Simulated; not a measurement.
# Charge state 0 of Tl_Al in Al2O3 (R-3c)

How does the lattice of Al2O3 (R-3c) respond to Tl_Al at charge 0, and which states lie at the filling edge? The model is a cell of 80 host atoms with 1 Al taken out and 1 Tl put in.

Program: an electronic-structure code. Level of theory: plane-wave PAW DFT, PBEsol; relaxation and single points of a defect supercell. Results are calculated unless marked as measured.

### Step 1. The structure

The cell holds 80 atoms: 31 Al, 1 Tl and 48 O. Cell: a = 10.278 Å, b = 10.278 Å, c = 10.278 Å, α = 55.3°, β = 55.3°, γ = 55.3°. It derives from Al2O3 (space group R-3c). Nearest the centre at fractional (0.426, 0.426, 0.426): Tl2 at 0.00 Å, O49 at 1.86 Å, O20 at 1.86 Å, O26 at 1.86 Å, O47 at 1.97 Å, O25 at 1.97 Å, O18 at 1.97 Å, Al1 at 2.66 Å.

As a file:

```xyz
80
Lattice="4.7733 2.7559 8.6752 -4.7733 2.7559 8.6752 0.0000 -5.5117 8.6752" Properties=species:S:1:pos:R:3 pbc="T T T"
Al    0.0000    0.0000    8.4317
Tl    0.0000    0.0000   11.0876
Al    0.0000    0.0000    1.9253
Al    0.0000    0.0000    4.5811
O     0.9268   -1.3779    5.4220
O     1.6567    0.1137    7.5908
O    -1.6567   -0.1137    5.4220
O     0.7299    1.4916    5.4220
O    -0.7299   -1.4916    7.5908
O    -0.9268    1.3779    7.5908
Al    0.0000   -2.7559   12.7694
Al    0.0000   -2.7559   15.4252
Al    0.0000   -2.7559    6.2629
Al    0.0000   -2.7559    8.9188
O     0.9268   -4.1338    9.7597
O     1.6567   -2.6422   11.9285
O    -1.6567   -2.8696    9.7597
O     0.7299   -1.2642    9.7597
O    -0.7299   -4.2475   11.9285
O    -0.9268   -1.3779   11.9285
Al   -2.3867    1.3779   12.7694
Al   -2.3867    1.3779   15.4252
Al   -2.3867    1.3779    6.2629
Al   -2.3867    1.3779    8.9188
O    -1.4598    0.0000    9.7597
O    -0.7299    1.4916   11.9285
O    -4.0434    1.2642    9.7597
O    -1.6567    2.8696    9.7597
O    -3.1166   -0.1137   11.9285
O    -3.3135    2.7559   11.9285
Al   -2.3867   -1.3779   17.1070
Al   -2.3867   -1.3779   19.7628
Al   -2.3867   -1.3779   10.6005
Al   -2.3867   -1.3779   13.2564
O    -1.4598   -2.7559   14.0973
O    -0.7299   -1.2642   16.2661
O    -4.0434   -1.4916   14.0973
O    -1.6567    0.1137   14.0973
O    -3.1166   -2.8696   16.2661
O    -3.3135    0.0000   16.2661
Al    2.3867    1.3779   12.7694
Al    2.3867    1.3779   15.4252
Al    2.3867    1.3779    6.2629
Al    2.3867    1.3779    8.9188
O     3.3135    0.0000    9.7597
O     4.0434    1.4916   11.9285
O     0.7299    1.2642    9.7597
O     3.1166    2.8696    9.7597
O     1.6567   -0.1137   11.9285
O     1.4598    2.7559   11.9285
Al    2.3867   -1.3779   17.1070
Al    2.3867   -1.3779   19.7628
Al    2.3867   -1.3779   10.6005
Al    2.3867   -1.3779   13.2564
O     3.3135   -2.7559   14.0973
O     4.0434   -1.2642   16.2661
O     0.7299   -1.4916   14.0973
O     3.1166    0.1137   14.0973
O     1.6567   -2.8696   16.2661
O     1.4598    0.0000   16.2661
Al    0.0000    2.7559   17.1070
Al    0.0000    2.7559   19.7628
Al    0.0000    2.7559   10.6005
Al    0.0000    2.7559   13.2564
O     0.9268    1.3779   14.0973
O     1.6567    2.8696   16.2661
O    -1.6567    2.6422   14.0973
O     0.7299    4.2475   14.0973
O    -0.7299    1.2642   16.2661
O    -0.9268    4.1338   16.2661
Al    0.0000    0.0000   21.4446
Al    0.0000    0.0000   24.1004
Al    0.0000    0.0000   14.9382
Al    0.0000    0.0000   17.5940
O     0.9268   -1.3779   18.4349
O     1.6567    0.1137   20.6037
O    -1.6567   -0.1137   18.4349
O     0.7299    1.4916   18.4349
O    -0.7299   -1.4916   20.6037
O    -0.9268    1.3779   20.6037
```

Screening for the image-charge correction: ε∞ = (3.29, 3.29, 3.26), ε0 = (9.66, 9.66, 11.75), from a response run on this crystal (DFPT, PBEsol) at that run's own cell.

The cell's shortest repeat is 9.5 Å.

The total moment is held at 2 μB.

### Step 2. Geometry, PBEsol

Random displacements of about 0.05 Å break the site symmetry at the start, so that the relaxation can reach a distorted minimum if there is one. Forces are taken at one point at (¼, ¼, ¼). The moment is locked at 2 μB to get this spin state; other moments, where tried, are runs of their own.

q0_M2.relax/input.yaml

```yaml
crystal:
  lattice:
    - [2.38665266, 1.37793456, 4.33762254]
    - [-2.38665266, 1.37793456, 4.33762254]
    - [0.0, -2.75586912, 4.33762254]
  atoms:
    - { symbol: Al, position: [0.6479532, 0.6479532, 0.6479532] }
    - { symbol: Al, position: [0.8520468, 0.8520468, 0.8520468] }
    - { symbol: Al, position: [0.1479532, 0.1479532, 0.1479532] }
    - { symbol: Al, position: [0.3520468, 0.3520468, 0.3520468] }
    - { symbol: O, position: [0.44416831, 0.05583169, 0.75] }
    - { symbol: O, position: [0.94416831, 0.25, 0.55583169] }
    - { symbol: O, position: [0.05583169, 0.75, 0.44416831] }
    - { symbol: O, position: [0.75, 0.44416831, 0.05583169] }
    - { symbol: O, position: [0.25, 0.55583169, 0.94416831] }
    - { symbol: O, position: [0.55583169, 0.94416831, 0.25] }
  supercell: [2, 2, 2]
  defects: [{ substitution: { at: 1, symbol: Tl } }]
basis:
  ecutwfc: 420
  xc_grid: 2
hamiltonian:
  xc: pbesol
  pseudopotentials: { kind: paw, paw: { folder: soft_1 }, xc_functional: pbe }
kpoints:
  mp_grid: { grid: [1, 1, 1], shift: [0.25, 0.25, 0.25] }
magnetization:
  spin_polarized: true
  initial_magnetization: 2
  spin_locking: { lock_magnetization: hard }
scf:
  occupations: { method: fixed }
  max_iter: 100
output:
  forces: true
  charged_corrections: { epsilon: [3.29, 3.29, 3.26], static_epsilon: [9.66, 9.66, 11.75] }
relax:
  f_tol: 0.02
  max_steps: 80
  random_displacement: { amplitude: 0.05, seed: 5012 }
checkpoint:
  write: "../q0_M2.relax.run"
  compress: false
  write_wavefunctions: true
  write_every: 100000
```

Run with:

```sh
> dft run input.yaml --threads 4 --pin off --max-ram 7536MiB --backend cpu --events-out ev --progress --plain --runs-dir out
```

Numbers of over 12 decimals in the logs are rounded to 6 here.

Output:

```text
[... repeated set-up lines and file paths are left out, and long positions are rounded to six places ...]
Engine: dft, aarch64-unknown-linux-gnu
Pseudopotentials: kind: paw
Pseudopotential: Al, paw, valence charge 3, recommended cutoff 420 eV (normal), soft_1/Al.paw
Pseudopotential: Tl, paw, valence charge 13, recommended cutoff 420 eV (normal), soft_1/Tl.paw
Pseudopotential: O, paw, valence charge 6, recommended cutoff 420 eV (normal), soft_1/O.paw
Functional definition: PBEsol
  exchange = pbesol_x
  correlation = pbesol_c
Crystal: 80 atoms, lattice volume = 684.717 Å³
Basis set: ecut = 420 eV, 13355 PW (Γ), exchange–correlation on 144×144×144 points (8 copies of the dense FFT grid, shifted against one another)
Bands: 278, of which v1, the nominal top of the filled ones, is band 197 counted from 1 (196 counted from 0)
Symmetry: 1 space group operations
k-points: 1
Non-local potential: Al, projectors of the file, l = 0: 2, l = 1: 2, l = 2: 1
Non-local potential: Tl, projectors of the file, l = 0: 2, l = 1: 2, l = 2: 2, l = 3: 1
Non-local potential: O, projectors of the file, l = 0: 2, l = 1: 2, l = 2: 1
PAW form: soft (Blöchl's): semilocal exchange-correlation on the pseudo side does not see the compensation charge
PAW frozen core: Al, regenerated for the run's functional, and the local potential with it (the file was generated under x = pbe(κ = 0.804, μ = 0.219515), c = pbe(β = 0.066725))
PAW frozen core: Tl, regenerated for the run's functional, and the local potential with it (the file was generated under x = pbe(κ = 0.804, μ = 0.219515), c = pbe(β = 0.066725))
PAW frozen core: O, regenerated for the run's functional, and the local potential with it (the file was generated under x = pbe(κ = 0.804, μ = 0.219515), c = pbe(β = 0.066725))
PAW one-centre angular grid: Al, 110 points (default); XC on 64 Gauss nodes
PAW one-centre angular grid: Tl, 590 points (default); XC on 64 Gauss nodes
PAW one-centre angular grid: O, 110 points (default); XC on 64 Gauss nodes
Initial density: superposition of atomic densities (chi_scale 0.1, normalization cell, long waves kept (reshape's long-wave potential 0.46 eV rms))
Starting moments: Σ|m| = 2 μB on 80 of 80 sites
Initial wavefunctions: pseudopotential atomic-orbital guess
Functional: x = pbesol(κ = 0.804, μ = 0.123457), c = pbesol(β = 0.046)
SCF iter   1: F=—  HF=-54610.530942 eV  |F-HF|=—  |Δ(HF+E_count)|=         —  Δρ=5.93e-2 (↑5.93e-2 ↓5.86e-2)  dr2=1.01e2  dr2_m=1.72e-1  M=2.000 μB ∫|m|=2.007 μB  β_m=0.30  ethr=3.10e-3  ⟨swp⟩=5.0  Hψ=1798  notcnv=0  defer=156
preconditioner: auto → Resta (q_TF=auto, 2.488 Å⁻¹)  ε∞=3.3  [insulator: Δε(μ)=0.113 eV  Ē_g=18.393 eV  n_scr=174 (ndim 8)  ℏωp=28.2 eV  f_vac=0.000  ε∞_Penn≈3.3]
spin=Collinear: Resta preconditioning applied to the charge; magnetization (m = ρ↑ − ρ↓) channel mixes plain (no charge-response kernel on spin).
SCF iter   2: F=—  HF=-54589.881797 eV  |F-HF|=—  |Δ(HF+E_count)|=    2.06e1  Δρ=3.01e-2 (↑2.90e-2 ↓3.01e-2)  dr2=2.39e1  dr2_m=2.02e-1  M=2.000 μB ∫|m|=2.004 μB  β_m=0.42  ethr=3.10e-3  ⟨swp⟩=3.0  Hψ=978  notcnv=0  defer=158
SCF iter   3: F=—  HF=-54583.908970 eV  |F-HF|=—  |Δ(HF+E_count)|=    5.97e0  Δρ=1.83e-2 (↑1.38e-2 ↓1.83e-2)  dr2=4.36e0  dr2_m=1.84e-1  M=2.000 μB ∫|m|=2.020 μB  β_m=0.47  ethr=3.10e-3  ⟨swp⟩=2.5  Hψ=796  notcnv=0  defer=157
SCF iter   4: F=—  HF=-54583.374638 eV  |F-HF|=—  |Δ(HF+E_count)|=   5.34e-1  Δρ=1.19e-2 (↑7.75e-3 ↓1.19e-2)  dr2=1.69e0  dr2_m=8.34e-2  M=2.000 μB ∫|m|=2.020 μB  β_m=0.48  ethr=1.11e-3  ⟨swp⟩=2.0  Hψ=583  notcnv=0  defer=158
SCF iter   5: F=—  HF=-54583.096130 eV  |F-HF|=—  |Δ(HF+E_count)|=   2.79e-1  Δρ=7.54e-3 (↑2.97e-3 ↓7.54e-3)  dr2=5.34e-1  dr2_m=6.24e-2  M=2.000 μB ∫|m|=2.020 μB  β_m=0.45  ethr=4.28e-4  ⟨swp⟩=3.0  Hψ=749  notcnv=0  defer=158
SCF iter   6: F=—  HF=-54583.147148 eV  |F-HF|=—  |Δ(HF+E_count)|=   5.10e-2  Δρ=8.40e-3 (↑1.52e-3 ↓8.40e-3)  dr2=6.10e-1  dr2_m=8.95e-2  M=2.000 μB ∫|m|=2.025 μB  β_m=0.32  ethr=1.36e-4  ⟨swp⟩=2.0  Hψ=583  notcnv=0  defer=158
SCF iter   7: F=—  HF=-54583.106408 eV  |F-HF|=—  |Δ(HF+E_count)|=   4.07e-2  Δρ=6.66e-3 (↑8.48e-4 ↓6.66e-3)  dr2=3.51e-1  dr2_m=6.36e-2  M=2.000 μB ∫|m|=2.026 μB  β_m=0.64  ethr=1.36e-4  ⟨swp⟩=2.0  Hψ=408  notcnv=0  defer=158
SCF iter   8: F=—  HF=-54583.078651 eV  |F-HF|=—  |Δ(HF+E_count)|=   2.78e-2  Δρ=8.00e-4 (↑3.42e-4 ↓8.00e-4)  dr2=7.39e-3  dr2_m=6.55e-4  M=2.000 μB ∫|m|=2.019 μB  β_m=0.67  ethr=8.92e-5  ⟨swp⟩=2.5  Hψ=411  notcnv=0  defer=158
SCF iter   9: F=—  HF=-54583.083789 eV  |F-HF|=—  |Δ(HF+E_count)|=   5.14e-3  Δρ=4.32e-3 (↑1.44e-4 ↓4.32e-3)  dr2=1.39e-1  dr2_m=2.82e-2  M=2.000 μB ∫|m|=2.020 μB  β_m=0.67  ethr=1.88e-6  ⟨swp⟩=2.0  Hψ=852  notcnv=0  defer=158
SCF iter  10: F=—  HF=-54583.080502 eV  |F-HF|=—  |Δ(HF+E_count)|=   3.29e-3  Δρ=1.15e-3 (↑9.15e-5 ↓1.15e-3)  dr2=9.59e-3  dr2_m=2.09e-3  M=2.000 μB ∫|m|=2.019 μB  β_m=0.58  ethr=1.88e-6  ⟨swp⟩=2.5  Hψ=744  notcnv=0  defer=158
SCF iter  11: F=—  HF=-54583.081610 eV  |F-HF|=—  |Δ(HF+E_count)|=   1.11e-3  Δρ=2.35e-3 (↑4.40e-5 ↓2.35e-3)  dr2=4.06e-2  dr2_m=8.52e-3  M=2.000 μB ∫|m|=2.019 μB  β_m=0.50  ethr=1.88e-6  ⟨swp⟩=2.0  Hψ=409  notcnv=0  defer=158  recentre
SCF iter  12: F=—  HF=-54583.080233 eV  |F-HF|=—  |Δ(HF+E_count)|=   1.38e-3  Δρ=1.82e-4 (↑1.64e-5 ↓1.82e-4)  dr2=2.53e-4  dr2_m=5.15e-5  M=2.000 μB ∫|m|=2.019 μB  β_m=0.64  ethr=1.88e-6  ⟨swp⟩=2.0  Hψ=409  notcnv=0  defer=158
SCF iter  13: F=—  HF=-54583.080231 eV  |F-HF|=—  |Δ(HF+E_count)|=   1.51e-6  Δρ=6.54e-5 (↑1.05e-5 ↓6.54e-5)  dr2=3.23e-5  dr2_m=6.33e-6  M=2.000 μB ∫|m|=2.019 μB  β_m=0.62  ethr=6.42e-8  ⟨swp⟩=2.0  Hψ=428  notcnv=0  defer=158
SCF iter  14: F=—  HF=-54583.080231 eV  |F-HF|=—  |Δ(HF+E_count)|=   3.37e-7  Δρ=3.86e-5 (↑5.97e-6 ↓3.86e-5)  dr2=1.11e-5  dr2_m=2.27e-6  M=2.000 μB ∫|m|=2.019 μB  β_m=0.63  ethr=2.54e-9  ⟨swp⟩=3.0  Hψ=1251  notcnv=0
SCF iter  15: F=—  HF=-54583.080231 eV  |F-HF|=—  |Δ(HF+E_count)|=   1.82e-7  Δρ=2.60e-5 (↑1.88e-6 ↓2.60e-5)  dr2=5.49e-6  dr2_m=9.75e-7  M=2.000 μB ∫|m|=2.019 μB  β_m=0.63  ethr=2.54e-9  ⟨swp⟩=2.5  Hψ=960  notcnv=0
SCF iter  16: F=-54583.080230 eV  HF=-54583.080231 eV  |F-HF|=1.13e-7  |Δ(HF+E_count)|=   1.49e-7  Δρ=4.39e-6 (↑5.62e-7 ↓4.39e-6)  dr2=1.39e-7  dr2_m=2.98e-8  M=2.000 μB ∫|m|=2.019 μB  ethr=1.39e-9  ⟨swp⟩=2.0  Hψ=910  notcnv=0
SCF 1 converged in 16 iterations: F = -54583.080230 eV  dr2 = 1.39e-7
  greatest PAW one-centre occupation: 0.986 electrons in one spin orbital (limit 2), on the Tl atom at site 1 (counted from 0), in its partial waves of l = 2
relax step   1: F+E_penalty+E_count = -54583.08023047 eV  Δ(F+E_penalty+E_count) = +0.000e0 eV  max|allowed force component| = 9.850e0 eV/Å  Δτ_max = 0.0000 Å  (16 SCF iters, dr2 threshold 1.00e-5 eV, accepted)
[... the SCF cycles and remarks between the steps are left out from here to the last step ...]
relax step   2: F+E_penalty+E_count = -54589.09077840 eV  Δ(F+E_penalty+E_count) = -6.011e0 eV  max|allowed force component| = 4.022e0 eV/Å  Δτ_max = 0.1953 Å  (12 SCF iters, dr2 threshold 1.00e-4 eV, accepted)
relax step   3: F+E_penalty+E_count = -54591.66387331 eV  Δ(F+E_penalty+E_count) = -2.573e0 eV  max|allowed force component| = 1.606e0 eV/Å  Δτ_max = 0.2000 Å  (11 SCF iters, dr2 threshold 1.00e-4 eV, accepted)
relax step   4: F+E_penalty+E_count = -54591.42832098 eV  Δ(F+E_penalty+E_count) = +2.356e-1 eV  max|allowed force component| = 1.340e0 eV/Å  Δτ_max = 0.2000 Å  (10 SCF iters, dr2 threshold 1.00e-4 eV, rejected (line search))
relax step   5: F+E_penalty+E_count = -54592.03197042 eV  Δ(F+E_penalty+E_count) = -3.681e-1 eV  max|allowed force component| = 1.729e-1 eV/Å  Δτ_max = 0.1000 Å  (16 SCF iters, accepted)
relax step   6: F+E_penalty+E_count = -54592.04399794 eV  Δ(F+E_penalty+E_count) = -1.203e-2 eV  max|allowed force component| = 5.283e-2 eV/Å  Δτ_max = 0.0095 Å  (11 SCF iters, dr2 threshold 1.87e-6 eV, accepted)
SCF iter   1: F=—  HF=-54592.044681 eV  |F-HF|=—  |Δ(HF+E_count)|=         —  Δρ=8.10e-4 (↑1.08e-4 ↓8.10e-4)  dr2=5.81e-3  dr2_m=1.00e-3  M=2.000 μB ∫|m|=2.104 μB  β_m=0.30  ethr=3.50e-6  ⟨swp⟩=4.0  Hψ=973  notcnv=0  defer=158
SCF iter   2: F=—  HF=-54592.045173 eV  |F-HF|=—  |Δ(HF+E_count)|=   4.92e-4  Δρ=1.37e-3 (↑1.68e-4 ↓1.37e-3)  dr2=1.85e-2  dr2_m=2.51e-3  M=2.000 μB ∫|m|=2.104 μB  β_m=0.21  ethr=1.48e-6  ⟨swp⟩=2.0  Hψ=578  notcnv=0  defer=156  recentre
SCF iter   3: F=—  HF=-54592.044371 eV  |F-HF|=—  |Δ(HF+E_count)|=   8.02e-4  Δρ=1.56e-4 (↑8.44e-5 ↓1.56e-4)  dr2=2.55e-4  dr2_m=5.15e-5  M=2.000 μB ∫|m|=2.104 μB  β_m=0.30  ethr=1.48e-6  ⟨swp⟩=2.0  Hψ=408  notcnv=0  defer=154
SCF iter   4: F=—  HF=-54592.044336 eV  |F-HF|=—  |Δ(HF+E_count)|=   3.45e-5  Δρ=1.09e-4 (↑4.40e-5 ↓1.09e-4)  dr2=1.10e-4  dr2_m=2.35e-5  M=2.000 μB ∫|m|=2.104 μB  β_m=0.37  ethr=6.47e-8  ⟨swp⟩=2.0  Hψ=701  notcnv=0  defer=153
SCF iter   5: F=—  HF=-54592.044320 eV  |F-HF|=—  |Δ(HF+E_count)|=   1.65e-5  Δρ=4.53e-5 (↑1.51e-5 ↓4.53e-5)  dr2=2.12e-5  dr2_m=2.88e-6  M=2.000 μB ∫|m|=2.104 μB  β_m=0.40  ethr=2.79e-8  ⟨swp⟩=2.0  Hψ=701  notcnv=0  defer=153
SCF iter   6: F=—  HF=-54592.044800 eV  |F-HF|=—  |Δ(HF+E_count)|=   4.80e-4  Δρ=7.67e-5 (↑1.14e-5 ↓7.67e-5)  dr2=5.59e-5  dr2_m=8.13e-6  M=2.000 μB ∫|m|=2.104 μB  β_m=0.28  ethr=5.38e-9  ⟨swp⟩=2.0  Hψ=414  notcnv=0  defer=153  recentre
SCF iter   7: F=—  HF=-54592.044797 eV  |F-HF|=—  |Δ(HF+E_count)|=   2.24e-6  Δρ=1.82e-5 (↑7.60e-6 ↓1.82e-5)  dr2=3.58e-6  dr2_m=4.96e-7  M=2.000 μB ∫|m|=2.104 μB  β_m=0.33  ethr=5.38e-9  ⟨swp⟩=1.5  Hψ=406  notcnv=0  defer=153
SCF iter   8: F=—  HF=-54592.044797 eV  |F-HF|=—  |Δ(HF+E_count)|=   2.66e-7  Δρ=5.29e-6 (↑2.33e-6 ↓5.29e-6)  dr2=3.20e-7  dr2_m=3.73e-8  M=2.000 μB ∫|m|=2.104 μB  β_m=0.44  ethr=9.09e-10  ⟨swp⟩=2.0  Hψ=558  notcnv=0  defer=153
SCF iter   9: F=—  HF=-54592.044797 eV  |F-HF|=—  |Δ(HF+E_count)|=   1.43e-8  Δρ=3.50e-6 (↑8.13e-7 ↓3.50e-6)  dr2=1.10e-7  dr2_m=1.81e-8  M=2.000 μB ∫|m|=2.104 μB  β_m=0.49  ethr=2.54e-11  ⟨swp⟩=3.0  Hψ=1258  notcnv=0
iter 10 did not close the SCF: its close was put off for a magnetic moment that had not settled (scf_convergence_deferred on its scf_iter line)
SCF iter  10: F=-54592.044797 eV  HF=-54592.044797 eV  |F-HF|=3.27e-8  |Δ(HF+E_count)|=   1.29e-9  Δρ=1.94e-6 (↑3.90e-7 ↓1.94e-6)  dr2=3.94e-8  dr2_m=5.10e-9  M=2.000 μB ∫|m|=2.104 μB  β_m=0.53  ethr=2.54e-11  ⟨swp⟩=2.5  Hψ=961  notcnv=0
SCF iter  11: F=-54592.044797 eV  HF=-54592.044797 eV  |F-HF|=1.88e-9  |Δ(HF+E_count)|=   1.63e-9  Δρ=4.96e-7 (↑1.34e-7 ↓4.96e-7)  dr2=2.49e-9  dr2_m=3.08e-10  M=2.000 μB ∫|m|=2.104 μB  ethr=1.00e-11  ⟨swp⟩=1.5  Hψ=969  notcnv=0
SCF 7 converged in 11 iterations: F = -54592.044797 eV  dr2 = 2.49e-9
relax step   7: F+E_penalty+E_count = -54592.04479716 eV  Δ(F+E_penalty+E_count) = -7.992e-4 eV  max|allowed force component| = 1.364e-2 eV/Å  Δτ_max = 0.0037 Å  (11 SCF iters, accepted)
NSCF: frozen V_eff on 1 k-points
the band table was solved once a step of the walk had ended and its energy, with any forces and stress, was formed, with the checks that follow a solve (2828 applications of the Hamiltonian). They found nothing against the state; [...]
SCF converged after 11 iterations
Stability checked in part: among states of this total moment the steps that led to this state did not find it unstable. No probe was made; neither looks for a lower state of another moment (fixed_total_moment; see scf.lower_state_search)
Magnetization: 2.0000 μB (198.0000 up, 196.0000 down)
Absolute magnetization: 2.0921 μB (∫|ρ↑−ρ↓|, with the PAW one-centre terms)
Spin contamination: 0.0020 ħ² per cell (⟨S²⟩ above its minimum at these occupations)
Per-site moments (μB) at R_I (Å): [(-0.000823789, 0.776672), (0.181887, 0.883279), (0.000347916, 0.767374), [... 77 left out ...]
Free energy (F): -54592.044797 eV
Harris-Foulkes:  -54592.044797 eV  (|F-HF|=1.88e-9)
Internal energy: -54592.044797 eV  (E = F + TS)
E sigma→0 (E₀):  -54592.044797 eV
Fermi energy:    9.954549 (↑ 11.573155, ↓ 8.278966) eV
--- Per-component energies (eV) ---
  E_band       = 565.193104
  E_kinetic    = 9356.911825
  E_local      = -16354.717068  (includes V_loc(G=0)·N_el)
  E_nonlocal   = 3143.886937
  E_hartree    = 6201.159874
  E_xc         = -4830.695340
  E_vxc        = -5513.315463  (∫ρ·V_xc dr)
  E_paw        = -31766.148715  (= ΣΔE_a)
  E_vpaw       = -2469.930890  (= ΣTr[D̂ρ^β])
  E_aug_tail   = 0.037947  (compensation charges beyond the density's cutoff)
  E_ewald      = -20344.805722
  E_core_change = 2.325463  (= ΣΔE_core)
  E_smearing   = -0.000000  (= −TS)
  E_closure    = -0.000000  (closes the sum)
  Σ components = -54592.044797   (vs F -54592.044797, Δ=0.00e0)
--- Forces (eV/Å), atoms counted from 1 ---
  atom   1  Al    -0.00356971     0.00524347     0.00353948
  atom   2  Tl    -0.00196606     0.00225657    -0.00643287
  [... 15 atoms left out ...]
  atom  18  O     -0.00075632    -0.00307442     0.00326652
  [... 1 atom left out ...]
  atom  20  O     -0.00268787    -0.00368587    -0.00367408
  [... 4 atoms left out ...]
  atom  25  O     -0.00286700     0.00218348     0.00056286
  atom  26  O      0.00228788     0.00473196    -0.00104208
  [... 20 atoms left out ...]
  atom  47  O      0.00399164     0.00040961     0.00217953
  [... 1 atom left out ...]
  atom  49  O      0.00312573     0.00381312     0.00110949
  [... 3 atoms left out ...]
  atom  53  Al    -0.00176236     0.00301881     0.00691029
  [... 9 atoms left out ...]
  atom  63  Al     0.00488831    -0.01189915    -0.00577453
  [... 17 atoms left out ...]
  max |Σ_I F_I| component: 9.32e-6 eV/Å
--- Band table (eV) ---
  k-point 0 ↑: bands = ["-11.3549", "-10.8295", "-10.5342", "-10.4892", [... 270 left out ...] "20.9297", "20.9338", "20.9483", "21.0902"]
  k-point 0 ↓: bands = ["-11.3093", "-10.7860", "-10.4092", "-10.3535", [... 270 left out ...] "20.9437", "20.9463", "20.9765", "21.1017"]
--- Relaxed structure (7 steps of the walk, 6 accepted, 0 SCFs on fresh bases) ---
  F+E_penalty+E_count = -54592.04479716 eV   max|allowed force component| = 1.364e-2 eV/Å
  atoms:
    - { symbol: Al, position: [0.326206, 0.325681, 0.325753] }
    - { symbol: Tl, position: [0.440302, 0.439851, 0.439834] }
    [... 15 atoms left out ...]
    - { symbol: O, position: [0.378159, 0.202218, 0.529364] }
    [... 1 atom left out ...]
    - { symbol: O, position: [0.234635, 0.474104, 0.669489] }
    [... 4 atoms left out ...]
    - { symbol: O, position: [0.202739, 0.529433, 0.377704] }
    - { symbol: O, position: [0.474438, 0.669454, 0.234199] }
    [... 20 atoms left out ...]
    - { symbol: O, position: [0.529897, 0.377752, 0.202230] }
    [... 1 atom left out ...]
    - { symbol: O, position: [0.669934, 0.234127, 0.474113] }
    [... 3 atoms left out ...]
    - { symbol: Al, position: [0.576740, 0.066247, 0.574358] }
    [... 9 atoms left out ...]
    - { symbol: Al, position: [0.574863, 0.576542, 0.066150] }
    [... 17 atoms left out ...]
```

It took 3.2 min on 4 threads of Arm Neoverse V1, shared host; peak memory 2.3 GiB.

(Continued in part 2 of 2.)

[Logs are printed without paths, hosts, clocks, repeated set-up lines and the standing remarks that a program may print on its own settings, such as how far it seeks lower states.]

[Hosts, paths, dates, database ids (printed as entryN), source tags and the programs' standing remarks are cut or masked in the printed files.]

[A defect's name tells the site on which it was built; relaxed atoms can leave that site.]

[For some hosts the program warned that the k-mesh of the response run may be too coarse for force constants and the static dielectric constant; such warnings are not shown here.]
